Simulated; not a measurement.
# CdS (F-43m): P_S, q = +1

Aim: the structure, spin and electronic states of P_S in CdS (F-43m) with charge +1. The model is a cell of 54 host atoms with 1 S taken out and 1 P put in.

Main program and level: unnamed code; plane-wave PAW DFT, r2SCAN; relaxation and single points of a defect supercell at fixed charge in a uniform background.

### 1. The structure

The cell holds 54 atoms: 27 Cd, 26 S and 1 P. Cell: a = 12.471 Å, b = 12.471 Å, c = 12.471 Å, α = 60.0°, β = 60.0°, γ = 60.0°. It derives from CdS (space group F-43m). Nearest the centre at fractional (0.250, 0.583, 0.583): P10 at 0.00 Å, Cd17 at 2.55 Å, Cd29 at 2.55 Å, Cd33 at 2.55 Å, Cd35 at 2.55 Å, S26 at 4.16 Å, S12 at 4.16 Å, S8 at 4.16 Å. The cell carries charge +1.

Structure file:

```xyz
54
Lattice="0.0000 8.8180 8.8180 8.8180 0.0000 8.8180 8.8180 8.8180 0.0000" Properties=species:S:1:pos:R:3 pbc="T T T"
Cd    0.0000    0.0000    0.0000
S     4.4090    4.4090    4.4090
Cd    2.9393    2.9393    0.0000
S     7.3484    7.3484    4.4090
Cd    5.8787    5.8787    0.0000
S    10.2877   10.2877    4.4090
Cd    2.9393    0.0000    2.9393
S     7.3484    4.4090    7.3484
Cd    5.8787    2.9393    2.9393
P    10.2877    7.3484    7.3484
Cd    8.8180    5.8787    2.9393
S    13.2270   10.2877    7.3484
Cd    5.8787    0.0000    5.8787
S    10.2877    4.4090   10.2877
Cd    8.8180    2.9393    5.8787
S    13.2270    7.3484   10.2877
Cd   11.7574    5.8787    5.8787
S    16.1664   10.2877   10.2877
Cd    0.0000    2.9393    2.9393
S     4.4090    7.3484    7.3484
Cd    2.9393    5.8787    2.9393
S     7.3484   10.2877    7.3484
Cd    5.8787    8.8180    2.9393
S    10.2877   13.2270    7.3484
Cd    2.9393    2.9393    5.8787
S     7.3484    7.3484   10.2877
Cd    5.8787    5.8787    5.8787
S    10.2877   10.2877   10.2877
Cd    8.8180    8.8180    5.8787
S    13.2270   13.2270   10.2877
Cd    5.8787    2.9393    8.8180
S    10.2877    7.3484   13.2270
Cd    8.8180    5.8787    8.8180
S    13.2270   10.2877   13.2270
Cd   11.7574    8.8180    8.8180
S    16.1664   13.2270   13.2270
Cd    0.0000    5.8787    5.8787
S     4.4090   10.2877   10.2877
Cd    2.9393    8.8180    5.8787
S     7.3484   13.2270   10.2877
Cd    5.8787   11.7574    5.8787
S    10.2877   16.1664   10.2877
Cd    2.9393    5.8787    8.8180
S     7.3484   10.2877   13.2270
Cd    5.8787    8.8180    8.8180
S    10.2877   13.2270   13.2270
Cd    8.8180   11.7574    8.8180
S    13.2270   16.1664   13.2270
Cd    5.8787    5.8787   11.7574
S    10.2877   10.2877   16.1664
Cd    8.8180    8.8180   11.7574
S    13.2270   13.2270   16.1664
Cd   11.7574   11.7574   11.7574
S    16.1664   16.1664   16.1664
```

Screening for the image-charge correction: ε∞ = 6.49, ε0 = 10.34, computed on the host (DFPT, PBEsol, on the r2SCAN cell), and a cell off the functional's own equilibrium shifts the ionic part.

The cell's shortest repeat is 12.5 Å.

The total moment is held at 2 μB.

### 2. Relaxation, r2SCAN

Each atom starts 0.05 Å or so off its site in a random direction: a symmetric start keeps its symmetry, and would miss off-centre moves and Jahn–Teller distortions. Forces are taken at one point at (¼, ¼, ¼). The cell holds 1 electron fewer than the neutral one, with a uniform background that keeps it neutral on the whole. The moment is locked at 2 μB to get this spin state; other moments, where tried, are runs of their own.

qp1_M2.relax/input.yaml

```yaml
crystal:
  lattice:
    - [0.0, 2.93934313, 2.93934313]
    - [2.93934313, 0.0, 2.93934313]
    - [2.93934313, 2.93934313, 0.0]
  atoms:
    - { symbol: Cd, position: [0.0, 0.0, 0.0] }
    - { symbol: S, position: [0.75, 0.75, 0.75] }
  supercell: [3, 3, 3]
  defects: [{ substitution: { at: 9, symbol: P } }]
total_charge: 1
basis:
  ecutwfc: 500
  xc_grid: 2
hamiltonian:
  xc: r2scan
  pseudopotentials: { kind: paw, paw: { folder: soft_1 } }
kpoints:
  mp_grid: { grid: [1, 1, 1], shift: [0.25, 0.25, 0.25] }
magnetization:
  spin_polarized: true
  initial_magnetization: 2
  spin_locking: { lock_magnetization: hard }
scf:
  occupations: { method: fixed }
  max_iter: 100
output:
  forces: true
  charged_corrections: { epsilon: 6.49, static_epsilon: 10.34 }
relax:
  f_tol: 0.02
  max_steps: 80
  random_displacement: { amplitude: 0.05, seed: 1788 }
checkpoint:
  write: "../qp1_M2.relax.run"
  compress: false
  write_wavefunctions: true
  write_every: 100000
```

On the command line:

```sh
$ dft run input.yaml --threads 4 --pin off --max-ram 15073MiB --backend cpu --events-out ev --progress --plain --runs-dir out
```

Numbers of over 12 decimals in the logs are rounded to 6 here.

The log of the run:

```text
[... repeated set-up lines and file paths are left out, and long positions are rounded to six places ...]
Warning: This run holds its total moment fixed (magnetization.spin_locking.lock_magnetization: hard) and mixes its density by anderson or broyden (scf.mixing.algorithm, typed or taken by auto). [...]
Engine: dft, aarch64-unknown-linux-gnu
Pseudopotentials: kind: paw
Pseudopotential: Cd, paw, valence charge 20, recommended cutoff 500 eV (meta_gga), soft_1/Cd.paw
Pseudopotential: S, paw, valence charge 6, recommended cutoff 500 eV (meta_gga), soft_1/S.paw
Pseudopotential: P, paw, valence charge 5, recommended cutoff 500 eV (meta_gga), soft_1/P.paw
Functional definition: r2SCAN
  parameter k0 = 0.174
  parameter k1 = 0.065
  parameter a1 = 4.9479
  exchange = r2scan_x(k0 = k0, k1 = k1, a1 = a1)
  correlation = r2scan_c
Crystal: 54 atoms, lattice volume = 1371.338 Å³
Basis set: ecut = 500 eV, 34717 PW (Γ), exchange–correlation on 192×192×192 points (8 copies of the dense FFT grid, shifted against one another)
Bands: 422, of which v1, the nominal top of the filled ones, is band 350 counted from 1 (349 counted from 0)
Symmetry: 1 space group operations
k-points: 1
Non-local potential: Cd, projectors of the file, l = 0: 3, l = 1: 2, l = 2: 2, l = 3: 1
Non-local potential: S, projectors of the file, l = 0: 2, l = 1: 2, l = 2: 1
Non-local potential: P, projectors of the file, l = 0: 2, l = 1: 2, l = 2: 1
PAW form: soft (Blöchl's): semilocal exchange-correlation on the pseudo side does not see the compensation charge
PAW frozen core: Cd, regenerated for the run's functional (the file was generated under x = pbe(κ = 0.804, μ = 0.219515), c = pbe(β = 0.066725))
PAW frozen core: S, regenerated for the run's functional (the file was generated under x = pbe(κ = 0.804, μ = 0.219515), c = pbe(β = 0.066725))
PAW frozen core: P, regenerated for the run's functional (the file was generated under x = pbe(κ = 0.804, μ = 0.219515), c = pbe(β = 0.066725))
PAW one-centre angular grid: Cd, 590 points (default); XC on 160 Gauss nodes
PAW one-centre angular grid: S, 302 points (default); XC on 160 Gauss nodes
PAW one-centre angular grid: P, 302 points (default); XC on 160 Gauss nodes
Initial density: superposition of atomic densities (chi_scale 0.1, normalization cell, long waves kept (reshape's long-wave potential 0.14 eV rms))
Starting moments: Σ|m| = 2 μB on 54 of 54 sites
Initial wavefunctions: pseudopotential atomic-orbital guess
Functional: x = r2scan, c = r2scan; τ floored in thin density (d = 2e-4 eV/Å³)
iter 1 solved again at ethr=2.67e-3 eV; its pass at ethr=3.10e-3 eV (dr2=1.87e1 eV) is discarded
SCF iter   1: F=—  HF=-247599.678864 eV  |F-HF|=—  |Δ(HF+E_count)|=         —  Δρ=1.79e-2 (↑1.70e-2 ↓1.79e-2)  dr2=1.87e1  dr2_τ=1.02e-1  dr2_m=3.12e-2  M=2.000 μB ∫|m|=2.063 μB  β_m=1.20  ethr=2.67e-3  ⟨swp⟩=1.0  Hψ=3640  notcnv=0  defer=124
preconditioner: auto → Resta (q_TF=auto, 2.439 Å⁻¹)  ε∞=4.2  [insulator: Δε(μ)=0.298 eV  Ē_g=12.302 eV  n_scr=330 (ndim 8)  ℏωp=22.1 eV  f_vac=0.076  ε∞_Penn≈4.2]
spin=Collinear: Resta preconditioning applied to the charge; magnetization (m = ρ↑ − ρ↓) channel mixes plain (no charge-response kernel on spin).
SCF iter   2: F=—  HF=-247597.832431 eV  |F-HF|=—  |Δ(HF+E_count)|=    1.85e0  Δρ=1.15e-2 (↑1.15e-2 ↓1.12e-2)  dr2=6.94e0  dr2_τ=9.99e-2  dr2_m=1.64e-2  M=2.000 μB ∫|m|=2.314 μB  β_m=1.20  ethr=2.67e-3  ⟨swp⟩=2.0  Hψ=1157  notcnv=0  defer=139  κ⁻¹=1.0e0(r=1)
SCF iter   3: F=—  HF=-247598.106101 eV  |F-HF|=—  |Δ(HF+E_count)|=   2.74e-1  Δρ=6.20e-3 (↑5.38e-3 ↓6.20e-3)  dr2=2.25e0  dr2_τ=1.40e-2  dr2_m=2.22e-2  M=2.000 μB ∫|m|=2.410 μB  β_m=1.20  ethr=9.92e-4  ⟨swp⟩=2.5  Hψ=1374  notcnv=0  defer=140  κ⁻¹=4.9e-2(r=2)
SCF iter   4: F=—  HF=-247598.072394 eV  |F-HF|=—  |Δ(HF+E_count)|=   3.37e-2  Δρ=4.60e-3 (↑4.54e-3 ↓4.60e-3)  dr2=1.23e0  dr2_τ=9.30e-3  dr2_m=4.61e-4  M=2.000 μB ∫|m|=2.288 μB  β_m=1.20  ethr=3.22e-4  ⟨swp⟩=2.0  Hψ=1149  notcnv=0  defer=140  κ⁻¹=1.8e-2(r=3)
SCF iter   5: F=—  HF=-247598.251149 eV  |F-HF|=—  |Δ(HF+E_count)|=   1.79e-1  Δρ=3.33e-3 (↑1.28e-3 ↓3.33e-3)  dr2=8.99e-1  dr2_τ=3.44e-3  dr2_m=3.00e-2  M=2.000 μB ∫|m|=2.266 μB  β_m=1.20  ethr=1.75e-4  ⟨swp⟩=3.0  Hψ=1282  notcnv=0  defer=140  κ⁻¹=1.9e-3(r=4)
SCF iter   6: F=—  HF=-247598.200752 eV  |F-HF|=—  |Δ(HF+E_count)|=   5.04e-2  Δρ=1.59e-3 (↑1.16e-3 ↓1.59e-3)  dr2=1.74e-1  dr2_τ=8.49e-4  dr2_m=3.17e-3  M=2.000 μB ∫|m|=2.248 μB  β_m=1.20  ethr=1.28e-4  ⟨swp⟩=2.0  Hψ=1264  notcnv=0  defer=140  κ⁻¹=1.5e-3(r=5)
SCF iter   7: F=—  HF=-247598.200784 eV  |F-HF|=—  |Δ(HF+E_count)|=   3.15e-5  Δρ=5.45e-4 (↑5.38e-4 ↓5.45e-4)  dr2=1.44e-2  dr2_τ=1.55e-4  dr2_m=2.58e-4  M=2.000 μB ∫|m|=2.261 μB  β_m=1.20  ethr=2.48e-5  ⟨swp⟩=2.0  Hψ=1149  notcnv=0  defer=140  κ⁻¹=4.7e-4(r=6)
SCF iter   8: F=—  HF=-247598.204933 eV  |F-HF|=—  |Δ(HF+E_count)|=   4.15e-3  Δρ=3.32e-4 (↑3.27e-4 ↓3.32e-4)  dr2=5.31e-3  dr2_τ=4.77e-5  dr2_m=7.96e-5  M=2.000 μB ∫|m|=2.263 μB  β_m=1.20  ethr=2.05e-6  ⟨swp⟩=2.0  Hψ=1122  notcnv=0  defer=140  κ⁻¹=1.4e-4(r=7)
SCF iter   9: F=—  HF=-247598.206433 eV  |F-HF|=—  |Δ(HF+E_count)|=   1.50e-3  Δρ=1.65e-4 (↑1.45e-4 ↓1.65e-4)  dr2=1.70e-3  dr2_τ=1.21e-5  dr2_m=3.58e-5  M=2.000 μB ∫|m|=2.264 μB  β_m=1.20  ethr=7.58e-7  ⟨swp⟩=2.0  Hψ=1265  notcnv=0  defer=140  κ⁻¹=4.0e-5(r=8)
SCF iter  10: F=—  HF=-247598.206832 eV  |F-HF|=—  |Δ(HF+E_count)|=   3.99e-4  Δρ=8.18e-5 (↑7.98e-5 ↓8.18e-5)  dr2=2.99e-4  dr2_τ=2.58e-6  dr2_m=2.47e-6  M=2.000 μB ∫|m|=2.262 μB  β_m=1.20  ethr=2.43e-7  ⟨swp⟩=2.0  Hψ=1145  notcnv=0  defer=140  κ⁻¹=9.1e-6(r=8)
SCF iter  11: F=—  HF=-247598.206997 eV  |F-HF|=—  |Δ(HF+E_count)|=   1.65e-4  Δρ=3.78e-5 (↑3.13e-5 ↓3.78e-5)  dr2=1.40e-4  dr2_τ=6.10e-7  dr2_m=1.37e-6  M=2.000 μB ∫|m|=2.262 μB  β_m=1.20  ethr=4.27e-8  ⟨swp⟩=2.0  Hψ=1196  notcnv=0  defer=140  κ⁻¹=8.0e-6(r=8)
SCF iter  12: F=—  HF=-247598.207008 eV  |F-HF|=—  |Δ(HF+E_count)|=   1.05e-5  Δρ=1.65e-5 (↑1.65e-5 ↓1.61e-5)  dr2=9.03e-6  dr2_τ=2.07e-7  dr2_m=2.88e-7  M=2.000 μB ∫|m|=2.262 μB  β_m=1.20  ethr=1.43e-9  ⟨swp⟩=3.0  Hψ=2935  notcnv=0  κ⁻¹=1.6e-6(r=8)
SCF iter  13: F=—  HF=-247598.207014 eV  |F-HF|=—  |Δ(HF+E_count)|=   5.65e-6  Δρ=9.48e-6 (↑9.32e-6 ↓9.48e-6)  dr2=2.48e-6  dr2_τ=6.37e-8  dr2_m=8.14e-8  M=2.000 μB ∫|m|=2.262 μB  β_m=1.20  ethr=1.29e-9  ⟨swp⟩=4.0  Hψ=2466  notcnv=0  κ⁻¹=4.4e-6(r=8)
SCF iter  14: F=-247598.207017 eV  HF=-247598.207016 eV  |F-HF|=6.59e-7  |Δ(HF+E_count)|=   2.35e-6  Δρ=5.67e-6 (↑5.22e-6 ↓5.67e-6)  dr2=1.25e-6  dr2_τ=1.76e-8  dr2_m=1.94e-8  M=2.000 μB ∫|m|=2.262 μB  ethr=3.55e-10  ⟨swp⟩=3.5  Hψ=1985  notcnv=0
[...]
SCF iter   7: F=—  HF=-247598.657860 eV  |F-HF|=—  |Δ(HF+E_count)|=   4.88e-6  Δρ=1.49e-5 (↑1.28e-5 ↓1.49e-5)  dr2=1.58e-5  dr2_τ=1.14e-7  dr2_m=4.12e-7  M=2.000 μB ∫|m|=2.255 μB  β_m=1.20  ethr=1.47e-8  ⟨swp⟩=2.5  Hψ=1146  notcnv=0  defer=131  κ⁻¹=2.9e-5(r=6)
SCF iter   8: F=—  HF=-247598.657058 eV  |F-HF|=—  |Δ(HF+E_count)|=   8.01e-4  Δρ=8.42e-6 (↑8.42e-6 ↓7.87e-6)  dr2=1.82e-6  dr2_τ=2.78e-8  dr2_m=3.04e-8  M=2.000 μB ∫|m|=2.256 μB  β_m=1.20  ethr=2.26e-9  ⟨swp⟩=2.0  Hψ=1145  notcnv=0  defer=131  κ⁻¹=6.9e-6(r=7)
SCF iter   9: F=—  HF=-247598.657059 eV  |F-HF|=—  |Δ(HF+E_count)|=   8.66e-7  Δρ=5.34e-6 (↑5.11e-6 ↓5.34e-6)  dr2=6.34e-7  dr2_τ=1.13e-8  dr2_m=3.19e-9  M=2.000 μB ∫|m|=2.256 μB  β_m=1.20  ethr=2.60e-10  ⟨swp⟩=2.0  Hψ=1145  notcnv=0  defer=131  κ⁻¹=1.3e-6(r=8)
SCF iter  10: F=—  HF=-247598.657060 eV  |F-HF|=—  |Δ(HF+E_count)|=   5.72e-7  Δρ=1.10e-6 (↑1.04e-6 ↓1.10e-6)  dr2=6.03e-8  dr2_τ=4.59e-10  dr2_m=1.49e-9  M=2.000 μB ∫|m|=2.256 μB  β_m=1.20  ethr=1.43e-11  ⟨swp⟩=3.0  Hψ=2962  notcnv=0  κ⁻¹=5.6e-6(r=8)
SCF iter  11: F=-247598.657060 eV  HF=-247598.657060 eV  |F-HF|=1.47e-8  |Δ(HF+E_count)|=   4.50e-8  Δρ=7.15e-7 (↑7.15e-7 ↓6.94e-7)  dr2=2.17e-8  dr2_τ=1.77e-10  dr2_m=8.86e-11  M=2.000 μB ∫|m|=2.256 μB  ethr=8.61e-12  ⟨swp⟩=4.0  Hψ=2250  notcnv=0
SCF 6 converged in 11 iterations: F = -247598.657060 eV  dr2 = 2.17e-8
relax step   6: F+E_penalty+E_count = -247598.65705995 eV  Δ(F+E_penalty+E_count) = -2.722e-3 eV  max|allowed force component| = 9.917e-3 eV/Å  Δτ_max = 0.0187 Å  (11 SCF iters, accepted)
NSCF: frozen V_eff on 1 k-points
the search or the solves at the SCF's close may have found levels that the self-consistency loop had missed (the run counts none). By its estimate they hold under 1e-12 electrons; where the run keeps them, the occupations were computed again with them
the band table was solved once a step of the walk had ended and its energy, with any forces and stress, was formed, with the checks that follow a solve (3482 applications of the Hamiltonian). They found nothing against the state; [...]
iter 1 solved again at ethr=3.14e-12 eV; its pass at ethr=3.10e-3 eV (dr2=2.20e-8 eV) is discarded
SCF iter   1: F=—  HF=-247598.657060 eV  |F-HF|=—  |Δ(HF+E_count)|=         —  Δρ=7.15e-7 (↑7.15e-7 ↓6.95e-7)  dr2=2.16e-8  dr2_τ=1.77e-10  dr2_m=8.87e-11  M=2.000 μB ∫|m|=2.256 μB  β_m=1.20  ethr=3.14e-12  ⟨swp⟩=2.0  Hψ=2690  notcnv=0
SCF iter   2: F=-247598.657060 eV  HF=-247598.657060 eV  |F-HF|=1.07e-8  |Δ(HF+E_count)|=   6.11e-9  Δρ=5.38e-7 (↑5.38e-7 ↓5.31e-7)  dr2=1.31e-8  dr2_τ=9.42e-11  dr2_m=1.03e-11  M=2.000 μB ∫|m|=2.256 μB  ethr=3.09e-12  ⟨swp⟩=2.5  Hψ=1553  notcnv=0
SCF 7 converged in 2 iterations: F = -247598.657060 eV  dr2 = 1.31e-8
NSCF: frozen V_eff on 1 k-points
the band table was solved once a step of the walk had ended and its energy, with any forces and stress, was formed, with the checks that follow a solve (2383 applications of the Hamiltonian). They found nothing against the state; [...]
SCF converged after 2 iterations
Stability not checked: this state was not tested for a lower state beside it, because the mixer in use, unlike msr1, does not test its closes by its own steps (another_mixer; see scf.mixing.algorithm and scf.lower_state_search)
Magnetization: 2.0000 μB (351.0000 up, 349.0000 down)
Absolute magnetization: 2.2631 μB (∫|ρ↑−ρ↓|, with the PAW one-centre terms)
Spin contamination: 0.0101 ħ² per cell (⟨S²⟩ above its minimum at these occupations)
Per-site moments (μB) at R_I (Å): [(0.000444406, 1.045018), (0.012647, 1.045242), (0.00173338, 1.041837), [... 51 left out ...]
Free energy (F): -247598.657060 eV
Harris-Foulkes:  -247598.657060 eV  (|F-HF|=1.07e-8)
Internal energy: -247598.657060 eV  (E = F + TS)
E sigma→0 (E₀):  -247598.657060 eV
Fermi energy:    6.291874 (↑ 6.291874, ↓ 6.196735) eV
--- Per-component energies (eV) ---
  E_band       = -14600.691785
  E_kinetic    = 14686.660337
  E_local      = -110073.407568  (includes V_loc(G=0)·N_el)
  E_nonlocal   = 4201.580481
  E_hartree    = 50095.998201
  E_xc         = -6249.042463
  E_vxc        = -8209.708958  (∫ρ·V_xc dr)
  E_paw        = -127896.858519  (= ΣΔE_a)
  E_vpaw       = -15910.789316  (= ΣTr[D̂ρ^β])
  E_aug_tail   = 0.000386  (compensation charges beyond the density's cutoff)
  E_vtau       = 512.976290  (kinetic-family band-sum trace: ∫τ·v_τ [+ j·A + Jᵃ·Aᵃ] dr)
  E_ewald      = -72345.394488
  E_core_change = -18.193425  (= ΣΔE_core)
  E_smearing   = -0.000000  (= −TS)
  E_closure    = -0.000000  (closes the sum)
  E_deformation_potential = 12.492000  (in the stress; not in F)
  Σ components = -247598.657060   (vs F -247598.657060, Δ=0.00e0)
--- Forces (eV/Å), atoms counted from 1 ---
  atom   1  Cd     0.00120402    -0.00448703     0.00364757
  atom   2  S      0.00647942    -0.00553264    -0.00039771
  [... 7 atoms left out ...]
  atom  10  P      0.00517397     0.00707619     0.00089967
  [... 1 atom left out ...]
  atom  12  S     -0.00593234     0.00014789    -0.00821244
  [... 3 atoms left out ...]
  atom  16  S     -0.00007903    -0.00386318    -0.00654825
  atom  17  Cd    -0.00359298     0.00054042     0.00350365
  [... 11 atoms left out ...]
  atom  29  Cd     0.00225940    -0.00539119     0.00174772
  [... 3 atoms left out ...]
  atom  33  Cd    -0.00201900    -0.00063343    -0.00282529
  [... 1 atom left out ...]
  atom  35  Cd    -0.00341111    -0.00991700    -0.00598598
  [... 10 atoms left out ...]
  atom  46  S     -0.00007880    -0.00094726     0.00065004
  [... 1 atom left out ...]
  atom  48  S      0.00116636    -0.00105279    -0.00590198
  [... 3 atoms left out ...]
  atom  52  S     -0.00288357     0.00299021    -0.00147438
  [... 2 atoms left out ...]
  max |Σ_I F_I| component: 3.06e-3 eV/Å
--- Charged-cell corrections in eV (Makov–Payne, q = +1.000 e, ε = 10.340) ---
  F (periodic)     = -247598.657060  (uncorrected; the corrections below are reported, never added to it)
  E_corr1          = +0.181020  (monopole, q²α_M/2εL)
  F Makov-Payne    = -247598.476040  (F + E_corr1; no measured alignment; for a localised charge, not one spread in a band: unchecked)
  no potential alignment in this run, which stands beside a crystal: run the host's input off dft write-host-input, and read the two finished runs by dft place-levels (neither reads a slab, a wire or a sheet, whose cell leaves a vacuum)
--- Band table (eV) ---
  k-point 0 ↑: bands = ["-97.9951", "-97.9945", "-97.9939", "-97.8035", [... 414 left out ...] "13.9074", "13.9917", "14.0909", "14.0913"]
  k-point 0 ↓: bands = ["-97.9581", "-97.9576", "-97.9569", "-97.7930", [... 414 left out ...] "13.9307", "14.0082", "14.1179", "14.1184"]
--- Relaxed structure (6 steps of the walk, 5 accepted, 0 SCFs on fresh bases) ---
  F+E_penalty+E_count = -247598.65705995 eV   max|allowed force component| = 9.917e-3 eV/Å
  atoms:
    - { symbol: Cd, position: [-0.000327, -0.000148, 0.000449] }
    - { symbol: S, position: [0.249576, 0.249086, 0.249583] }
    [... 7 atoms left out ...]
    - { symbol: P, position: [0.251151, 0.584605, 0.584709] }
    [... 1 atom left out ...]
    - { symbol: S, position: [0.251007, 0.584450, 0.917792] }
    [... 3 atoms left out ...]
    - { symbol: S, position: [0.251037, 0.917449, 0.584680] }
    - { symbol: Cd, position: [-0.005562, 0.665895, 0.666123] }
    [... 11 atoms left out ...]
    - { symbol: Cd, position: [0.332482, 0.327794, 0.666191] }
    [... 3 atoms left out ...]
    - { symbol: Cd, position: [0.332379, 0.665820, 0.328167] }
    [... 1 atom left out ...]
    - { symbol: Cd, position: [0.333291, 0.666428, 0.666886] }
    [... 10 atoms left out ...]
    - { symbol: S, position: [0.915552, 0.582155, 0.582576] }
    [... 1 atom left out ...]
    - { symbol: S, position: [0.918305, 0.583675, 0.915890] }
    [... 3 atoms left out ...]
    - { symbol: S, position: [0.918168, 0.915744, 0.583894] }
    [... 2 atoms left out ...]
```

The job ended after 11 min (4 threads of Arm Neoverse V2, shared host; peak memory 8.1 GiB).

Step by step:

```csv
step,energy less that of the first step (eV),largest force component (eV/Å)
1,0.0000,0.5849
2,-0.4021,0.1658
3,-0.4406,0.0727
4,-0.4393,0.1671
5,-0.4473,0.0238
6,-0.4500,0.0099
```

Relaxation step 4 was tried and not accepted.

The atoms that moved most (Å, from the sites as typed, ahead of the random displacement, the mean shift of all atoms taken out):

```csv
atom,dx,dy,dz,length
Cd33,-0.055,-0.055,-0.014,0.079
Cd29,-0.055,-0.013,-0.055,0.079
Cd17,-0.013,-0.055,-0.054,0.079
P10,0.021,0.021,0.023,0.038
Cd27,-0.029,-0.012,-0.012,0.034
S8,-0.021,-0.019,-0.019,0.034
Cd11,-0.012,-0.011,-0.029,0.033
S28,0.020,0.017,0.019,0.033
```

The largest force component ends at 0.0099 eV/Å, within the tolerance of 0.02 eV/Å. The energy fell by 0.45 eV, counted from the randomly displaced start.

Neighbours of P10 at the end:

```csv
atom,distance (Å)
Cd35,2.506
Cd33,2.614
Cd17,2.615
Cd29,2.616
S14,4.139
S26,4.139
S22,4.140
S48,4.140
S52,4.141
S6,4.141
S16,4.150
S28,4.152
S12,4.152
```

(Part 1 of 2 ends here.)

[Logs are printed without paths, hosts, clocks, repeated set-up lines and the standing remarks that a program may print on its own settings, such as how far it seeks lower states.]

[Hosts, paths, dates, database ids (printed as entryN), source tags and the programs' standing remarks are cut or masked in the printed files.]

[A defect's name tells the site on which it was built; relaxed atoms can leave that site.]

[For some hosts the program warned that the k-mesh of the response run may be too coarse for force constants and the static dielectric constant; such warnings are not shown here.]
